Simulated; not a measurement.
# Angle-resolved view of bilayer PtTeSe, part 2 of 4

Aim: the bands that angle-resolved photoemission would see on bilayer PtTeSe, and the vacuum level.

DFT, PBEsol, plane-wave PAW, default files, scalar-relativistic (the session's first sound run).

So far, work function, upper face (eV): step 2 (relaxation) 4.15.

### 3. Bands by layer

This is the main run. States are solved along the surface zone's path and weighed by where they lie along the normal, since photoemission sees the top layers.

input.yaml reads:

```yaml
crystal:
  lattice:
    - [3.8332115404, 3.0e-10, 0.0]
    - [-1.9166057704, 3.3196585719, 0.0]
    - [0.0, 0.0, 23.0014196453]
  atoms:
    - { symbol: Te, position: [0.0, 0.0, 0.6647695567] }
    - { symbol: Pt, position: [0.3333333333, 0.6666666667, 0.6022011741] }
    - { symbol: Se, position: [0.6666666667, 0.3333333333, 0.5483229638] }
    - { symbol: Te, position: [0.0, 0.0, 0.4514431798] }
    - { symbol: Pt, position: [0.3333333333, 0.6666666667, 0.3918088422] }
    - { symbol: Se, position: [0.6666666667, 0.3333333333, 0.3362185714] }
kpoints:
  mp_grid: { grid: [12, 12, 1] }
scf:
  occupations: { method: fermi_dirac, width: 0.05 }
  n_extra_bands: 9
hamiltonian:
  xc: pbesol
  pseudopotentials: { kind: paw }
output:
  forces: true
  write_potential: true
  volumetric_format: []
  efg: { contact_densities: true }
  dos:
    projected: true
    de: 0.05
    e_range: [-30, 12]
    method: { smearing: { sigma: 0.15, scheme: gaussian } }
  eigenstates:
    kpoints:
      - [0.33333333, 0.33333333, 0.0]
      - [0.31666667, 0.31666667, 0.0]
      - [0.3, 0.3, 0.0]
      - [0.28333333, 0.28333333, 0.0]
      - [0.26666667, 0.26666667, 0.0]
      - [0.25, 0.25, 0.0]
      # [... 40 more points ...]
      - [0.36666667, 0.26666667, 0.0]
      - [0.35, 0.3, 0.0]
    e_range: [-8.0, 4.0]
    unfold:
      supercell_matrix: [[1, 0, 0], [0, 1, 0], [0, 0, 1]]
      layers:
        axis: 3
        edges: [0.162317, 0.42421, 0.42431, 0.575162, 0.575262, 0.838671]
efield:
  axis: 3
  dipole_correction: true
```

Run with:

```bash
> dft run input.yaml --threads 4 --pin off --max-ram 8192MiB --backend cpu --events-out ev --progress --plain --runs-dir out
```

Numbers of over 12 decimals in the logs are rounded to 6 here.

Output:

```text
[...]
Te, Pt: output.efg is read without spin–orbit coupling, which moves field gradients at and beside such atoms by some per cent and up to a factor of two; PAW files take it under magnetization.noncollinear and magnetization.spin_orbit
[...]
Crystal: 6 atoms, lattice volume = 292.692 Å³
Basis set: ecut = 420 eV, 5693 PW (Γ), exchange–correlation on 54×54×320 points (8 copies of the dense FFT grid, shifted against one another)
Bands: 59, of which v1, the nominal top of the filled ones, is band 50 counted from 1 (49 counted from 0)
Symmetry: 6 space group operations
[...]
k-points: 19 of 144 (time reversal used)
[...]
SCF iter   1: F=—  HF=-49421.166893 eV  |F-HF|=—  |Δ(HF+E_count)|=         —  Δρ=3.48e-3  dr2=9.55e-2  ethr=1.77e-3  p=0.066 e·Å  D=4.10e-2 V/Å  ΔV_dip=-0.94 eV  dr2_dipole=1.89e-2  V_vac-E_F(+/−)=4.21/5.16 eV  ⟨swp⟩=9.9  Hψ=4891  notcnv=0  defer=8
[...]
SCF iter   9: F=-49421.151946 eV  HF=-49421.151946 eV  |F-HF|=1.38e-8  |Δ(HF+E_count)|=   1.92e-9  Δρ=1.37e-6  dr2=1.05e-8  ethr=1.00e-10  p=0.065 e·Å  D=4.03e-2 V/Å  ΔV_dip=-0.93 eV  dr2_dipole=9.84e-10  V_vac-E_F(+/−)=4.15/5.07 eV  ⟨swp⟩=20.0  Hψ=8650  notcnv=0
SCF 1 converged in 9 iterations: F = -49421.151946 eV  dr2 = 1.05e-8
[...]
NSCF: frozen V_eff on 48 k-points
efield: sawtooth ramp at fractional position 0.9505 (kept from the solve that this one continues, or follows in the run), width 0.1000; the density the first Hamiltonian is built on has a dipole p = 0.065 e·Å; the dipole correction subtracts the counter field D = 4.03e-2 V/Å, which shifts the + side's vacuum level by -0.93 eV against the − side's; the planar-averaged density in the ramp window peaks in size at 1.1e-5 e/Å³
[...]
SCF converged after 9 iterations
Free energy (F): -49421.151946 eV
[...]
Internal energy: -49421.141043 eV  (E = F + TS)
E sigma→0 (E₀):  -49421.146494 eV
Entropy (-TS):   -0.010902 eV (-1.817 meV/atom)
Fermi energy:    3.642638 eV
Dipole field:    D = 0.040296 V/Å  (p = 0.065180 e·Å, saw-weighted, corrected)
Work function:   Φ+ = 4.1461 eV   Φ− = 5.0730 eV
[...]
--- Forces (eV/Å), atoms counted from 1 ---
  atom   1  Te     0.00000000    -0.00000000     0.13264436
  atom   2  Pt    -0.00000000     0.00000000     0.08612755
  atom   3  Se    -0.00000000     0.00000000     0.04525615
  atom   4  Te     0.00000000     0.00000000    -0.06060674
  atom   5  Pt    -0.00000000     0.00000000    -0.11074151
  atom   6  Se    -0.00000000     0.00000000    -0.09271118
  max |Σ_I F_I| component: 3.14e-5 eV/Å
--- PAW observables at the nuclei: V_zz in 10²¹ V/m², potentials from the cell's mean, atoms counted from 1 ---
  atom   1  Te V_zz =   -14.812110   η = 0.0000   by run symmetry: allowed
            electrostatic potential = -8640.780106 V   contact ρ = 1466664.524757 e/Å³
  atom   2  Pt V_zz =    +8.711944   η = 0.0000   by run symmetry: allowed
            electrostatic potential = -16104.321249 V   contact ρ = 12069385.131114 e/Å³
  atom   3  Se V_zz =    -0.607732   η = 0.0000   by run symmetry: allowed
            electrostatic potential = -4704.329785 V   contact ρ = 262410.459911 e/Å³
  atom   4  Te V_zz =    -1.014353   η = 0.0000   by run symmetry: allowed
            electrostatic potential = -8640.755184 V   contact ρ = 1466672.127101 e/Å³
  atom   5  Pt V_zz =    +9.317004   η = 0.0000   by run symmetry: allowed
            electrostatic potential = -16104.490369 V   contact ρ = 12069400.921345 e/Å³
  atom   6  Se V_zz =    -9.515233   η = 0.0000   by run symmetry: allowed
            electrostatic potential = -4704.953809 V   contact ρ = 262407.137512 e/Å³
--- Band table (eV; the first three rows and the last of 19) ---
  k-point 0: bands = [... 46 lower, 2.3952, 3.0381, 3.0381, 3.7596, 5.2390, 5.2390, 6.0192, 6.0192, ... 5 higher]
  k-point 1: bands = [... 46 lower, 2.3643, 2.8751, 3.0196, 3.9707, 4.8262, 5.0868, 5.4574, 5.9461, ... 5 higher]
  k-point 2: bands = [... 46 lower, 2.2083, 2.8001, 2.8953, 3.2690, 4.4704, 4.8298, 5.0612, 5.7993, ... 5 higher]
  k-point 18: bands = [... 46 lower, 1.1371, 1.2125, 1.7157, 1.9154, 3.4112, 4.3327, 5.1290, 5.7333, ... 5 higher]
```

Wall time 28 s (4 threads of Arm Neoverse V2, shared host); peak memory 1.1 GiB.

Numbers from this step:

```
free energy                                    : -49421.1519 eV
energy at zero smearing                        : -49421.1465 eV
Fermi energy                                   : 3.643 eV
zero of energy                                 : Fermi level
share of occupied states in no projected shell : 0.0108 of the occupied states in the window
DOS at the Fermi level                         : 1.287 states/eV/cell
```

A(k,E), total over k along the path and E. Zero: Fermi level.

Values in eV⁻¹, 12 rows by 16 columns, each cell a mean:
```
1.39 1.79 1.72 1.05 2.43 2.49 2.24 2.44 2.12 1.64 1.51 1.53 1.52 1.49 1.33 1.36
1.22 1.29 1.82 2.37 1.21 1.42 0.62 1.02 1.57 1.36 1.52 1.88 1.85 2.03 1.66 1.23
1.15 1.16 0.91 0.96 1.83 1.26 1.52 1.32 1.24 1.25 0.92 0.32 0.24 0.30 0.89 1.15
0.44 0.77 1.25 1.97 2.52 2.79 3.09 2.91 2.76 2.52 1.37 0.81 0.35 0.36 0.36 0.42
2.11 1.77 2.18 3.01 3.10 2.69 2.32 2.53 3.00 3.33 2.65 1.33 1.24 1.73 2.12 2.15
3.42 3.02 2.85 1.96 0.93 1.77 2.15 2.05 1.25 1.21 2.71 3.26 2.63 2.31 2.83 3.40
2.22 3.58 3.07 2.24 2.09 1.40 1.20 1.23 1.81 2.23 2.71 4.61 6.56 5.34 3.48 2.15
4.59 2.77 2.32 2.51 3.46 3.90 3.69 3.80 3.73 3.06 3.27 3.12 2.55 3.37 3.53 4.66
2.07 3.25 3.74 3.53 2.41 1.35 0.96 1.13 1.87 2.53 2.29 2.56 2.49 2.75 3.28 2.09
2.95 2.94 3.16 3.68 3.50 3.41 3.61 3.50 3.42 3.95 3.81 3.04 3.03 2.79 2.64 2.94
3.21 2.96 2.62 2.08 2.15 2.42 2.47 2.46 2.28 2.05 2.11 1.33 0.64 0.89 1.84 3.13
0.72 0.57 0.34 0.28 0.29 0.31 0.34 0.33 0.30 0.30 0.53 1.45 1.95 1.93 1.49 0.78
```
Columns: k along the path (Å⁻¹) from 0 to 2.59; rows upwards: E (eV) from -7.7 to 1.92.

A(k,E), top over k along the path and E. Zero: Fermi level.

Ten even steps from '_' (0.07 eV⁻¹) to '@' (3.44 eV⁻¹), each cell a mean:
```
____......______..::::::--::..____________........__________
____......____..::::----::----==::................__________
__......::::::..__....______....::......::::--------::....__
______..::::::........______..__....__..::..______..::..____
..::::::..____..::..__________..____....______________::::..
....________......______________......____________________..
________..............................______________________
____........::::::--------------::::::..____________________
::....::::::--====--::..__..::--======::..__________....::::
----::::::::--::______......______..--==--::..____....::----
==----------..____..::------::..____..::----::::----========
....--==--......::::..______..::::....::--==****++==--::....
::--====------::....__........__..::------++%%@@@@##++==--::
++--::..........::--****##****==--::::--====--::--------==++
****==::::::--==++==::......::====------::::......::--==++**
..::==++++====--::..__________..::::......::::::::--==--::..
__....::::----::..................::------------------::..__
--==------====----::::::::::::::--==++++==--------::..::----
--::..::::::----==++**********++==--::........__....::::::--
::::::--::::....::::::::::::::::::....::..____________..::::
......__________________________________............::::....
____________________________________________..::::..________
```
Columns: k along the path (Å⁻¹) from 0 to 2.59; rows upwards: E (eV) from -7.7 to 1.92.

A(k,E), middle over k along the path and E. Zero: Fermi level.

Ten even steps from '_' (0.05 eV⁻¹) to '@' (1.68 eV⁻¹), each cell a mean:
```
::::::----....::==**==--------::::::::......::::::::......::
::::::::--::::==++====--::--++##==----::::::::::....::--::::
....::::--====--..::::______..::--::::::::------==----::....
______..::----::::::----::----....::........______..::..____
..........____..--::..::==--..::__......______________......
____________..::::::--==++==--::--::::..____________________
______....::::--====++++++++========::::::..________________
____......::======**##@@@@@@%%##++====::..::--------::..____
::::..::--====++**++==--::--==++**##**==--........::::::::::
--==--====--==--......::::::......::--++++--::::::....::----
++++====----::__..--++++==++++--......::==++--==--::--++++++
..::====--::::::====::......::--==--::::--==**++======--....
------::..::::::::................::----==++######**====----
++--........::::--======--======--::::------====++++==--==++
++++==========++++--..______..::======------::::::------====
..::--==++======::..__________..::--::::::::::..::::----::..
__..--========::..::::::::::::::::----------------==++--..__
::==++====**++====--------------==++++++==++****++==--====::
%%++====++==++======================++==--::....::----==**%%
%%@@@@@@##++==----------::::----------++++--..____..::==##%%
==----::..____________________________..--++++====++****====
__________________________________________..------::..______
```
Columns: k along the path (Å⁻¹) from 0 to 2.59; rows upwards: E (eV) from -7.7 to 1.92.

A(k,E), bottom over k along the path and E. Zero: Fermi level.

Ten even steps from '_' (0.06 eV⁻¹) to '@' (2.53 eV⁻¹), each cell a mean:
```
....::----......----::..::..::............::--------........
::::::::::::::::--::::::....::==::::::::::::......::----::::
::::::....::--::__....________..............::::::..::::::::
....____..::............__....__..........__________........
____....______..::..............__....______________________
__________..::::::::--==++==----==--::..____________________
______..------++****++==----++**##++::::::..________________
..::--::..::++==::------------::::==++--..::::......::::....
**==::::--++------::::::::::::::----==++==........--++++++**
========++--::..____..........____..::--++++--::==--::::----
========--::..__..::::::::::::--......::--++**##==----======
::--++****======--....________..------==++**@@@@@@%%**==::::
++++++----::::......::======--::....::--==##%%%%@@%%##****++
##++--::::::::--**@@@@%%%%%%@@@@**++++++++==------++++++**##
####%%##########++::..........::==++========----====++**####
..::--==++++====::::..______....::--============--==++==::..
--==++++++++++==------------------==****++==========--====--
==========++**##@@@@@@%%%%%%@@@@@@##**++--------------======
==::::::::::::::::::--======----::::::::::....__........::==
::::--::::::....::::::::::::::::::::..::::..__________..::::
________________________________________....::::::::::::..__
____________________________________________......__________
```
Columns: k along the path (Å⁻¹) from 0 to 2.59; rows upwards: E (eV) from -7.7 to 1.92.

Peaks of A(k,E) at the labelled points: for each region the eleven nearest the zero at most, each over 6 % of that point's highest, and the highest may be left out; weight and spread sum the levels within three half widths or 0.3 eV, so near peaks share levels. Peaks of the spectral function, the first 40 of 112 rows:

| point | weight on | E (eV) | A (1/eV) | weight near the peak | rms spread of levels (eV) |
| --- | --- | --- | --- | --- | --- |
| K | total | -5.94 | 3.565 | 3 | 0.254 |
| K | total | -5.56 | 2.893 | 2 | 0.188 |
| K | total | -4.48 | 5.478 | 5 | 0.181 |
| K | total | -4.18 | 6.671 | 6 | 0.248 |
| K | total | -3.44 | 3.013 | 2 | 0.189 |
| K | total | -2.5 | 6.162 | 3 | 0.051 |
| K | total | -1.9 | 3.478 | 2 | 0.1 |
| K | total | -0.24 | 2.294 | 1 | 0 |
| K | total | 0.7 | 2.32 | 1 | 0 |
| K | total | 1.48 | 2.372 | 1 | 0 |
| K | top | -6.42 | 1.526 | 0.847 | 0.132 |
| K | top | -5.92 | 1.946 | 1.049 | 0.118 |
| K | top | -4.5 | 3.21 | 2.124 | 0.19 |
| K | top | -4.08 | 2.001 | 2.244 | 0.279 |
| K | top | -3.82 | 1.843 | 1.436 | 0.217 |
| K | top | -2.48 | 2.686 | 1.311 | 0.047 |
| K | top | -1.92 | 1.216 | 0.538 | 0.084 |
| K | top | -0.24 | 1.486 | 0.676 | 0 |
| K | top | 0.68 | 0.633 | 0.262 | 0 |
| K | top | 1.48 | 0.491 | 0.189 | 0 |
| K | middle | -6.9 | 1.381 | 1.005 | 0.217 |
| K | middle | -6.42 | 2.434 | 1.346 | 0.115 |
| K | middle | -4.5 | 0.859 | 0.921 | 0.191 |
| K | middle | -4.14 | 1.318 | 1.119 | 0.247 |
| K | middle | -3.44 | 0.554 | 0.369 | 0.188 |
| K | middle | -2.52 | 1.596 | 0.796 | 0.052 |
| K | middle | -1.92 | 0.637 | 0.302 | 0.094 |
| K | middle | -0.24 | 0.427 | 0.183 | 0 |
| K | middle | 0.7 | 0.49 | 0.205 | 0 |
| K | middle | 1.48 | 0.821 | 0.356 | 0 |
| K | bottom | -6.42 | 1.102 | 0.804 | 0.144 |
| K | bottom | -6.16 | 1.315 | 0.909 | 0.18 |
| K | bottom | -5.54 | 2.177 | 1.045 | 0.113 |
| K | bottom | -4.2 | 3.526 | 2.153 | 0.18 |
| K | bottom | -3.42 | 1.773 | 0.899 | 0.157 |
| K | bottom | -2.52 | 1.943 | 0.891 | 0.046 |
| K | bottom | -1.74 | 2.067 | 1.159 | 0.094 |
| K | bottom | -0.24 | 0.379 | 0.14 | 0 |
| K | bottom | 0.7 | 1.197 | 0.532 | 0 |
| K | bottom | 1.48 | 1.059 | 0.454 | 0 |

The DOS has structure finer than the step of the table below, so its rows give means over 1 eV, whole bins alone (the curve runs from -17.1 to 4.42 eV). Peaks (eV: height): total -12.0: 8.36, -5.7: 9.15, -4.3: 9.87, -3.3: 8.54; Pt 5d -6.7: 1.80, -5.7: 5.09, -4.3: 6.39, -3.4: 6.51; Se 4p -6.7: 1.66, -5.6: 2.03, -4.3: 1.73, -1.8: 2.14; Te 5p -6.7: 1.66, -1.8: 1.88, 0.8: 1.79, 1.8: 1.90; Te 5s -12.0: 6.16.

* holds the states left over by the projection beside any projected weight of its own. The DOS by E, zero at the Fermi level; means over each step; 7 of 9 lines; values in states/eV/cell:

```
E (eV)    total    Pt 5d    Se 4p   Te 5p    Te 5s    Pt 6s    Se 4s
   -16   3.1e-4        0        0  8.6e-6   4.9e-5   8.6e-5   1.6e-4
   -15    0.634  0.00856  0.00702  0.0242   0.0835    0.127    0.382
   -14     2.17   0.0915   0.0287  0.0755    0.136    0.225     1.61
   -13     1.62   0.0929   0.0319  0.0276    0.313   0.0837     1.07
   -12     3.57    0.320   0.0807  0.0481     2.66    0.114    0.331
   -11  0.00305   3.3e-4   2.3e-5  3.4e-5  0.00258   2.9e-5   4.3e-5
   -10        0        0        0       0        0        0        0
    -9        0        0        0       0        0        0        0
    -8   0.0370  0.00764   0.0109  0.0111   5.4e-4  0.00641   2.7e-4
    -7     2.98    0.777    0.869   0.907   0.0482    0.324   0.0345
    -6     6.21     3.10     1.44    1.30   0.0779    0.190   0.0558
    -5     5.57     2.95     1.08    1.06    0.127    0.182   0.0996
    -4     6.56     4.58    0.909   0.715   0.0881    0.113   0.0778
    -3     6.23     3.68    0.964    1.10    0.111    0.217   0.0672
    -2     4.92     1.50     1.67    1.51   0.0528   0.0303   0.0352
    -1     3.06    0.509     1.37    1.03   0.0250   0.0156   0.0178
     0     1.77    0.471    0.531   0.605   0.0397   0.0150   0.0441
     1     3.46    0.896    0.976    1.28   0.0629   0.0535   0.0423
     2     3.20    0.715     1.00    1.26   0.0320   0.0332   0.0257
     3    0.259  0.00835   0.0310  0.0288  0.00419   0.0617  0.00381
```

(Part 2 of 4 ends here.)

[Logs are printed without paths, hosts, clocks, repeated set-up lines and the standing remarks that a program may print on its own settings, such as how far it seeks lower states.]

[Hosts, paths, dates, database ids (printed as entryN), source tags and the programs' standing remarks are cut or masked in the printed files.]

[Maps of the electrostatic potential energy from the program leave out the sawtooth potential of an applied field or a dipole correction, so their vacuum need not be flat; work functions include it.]
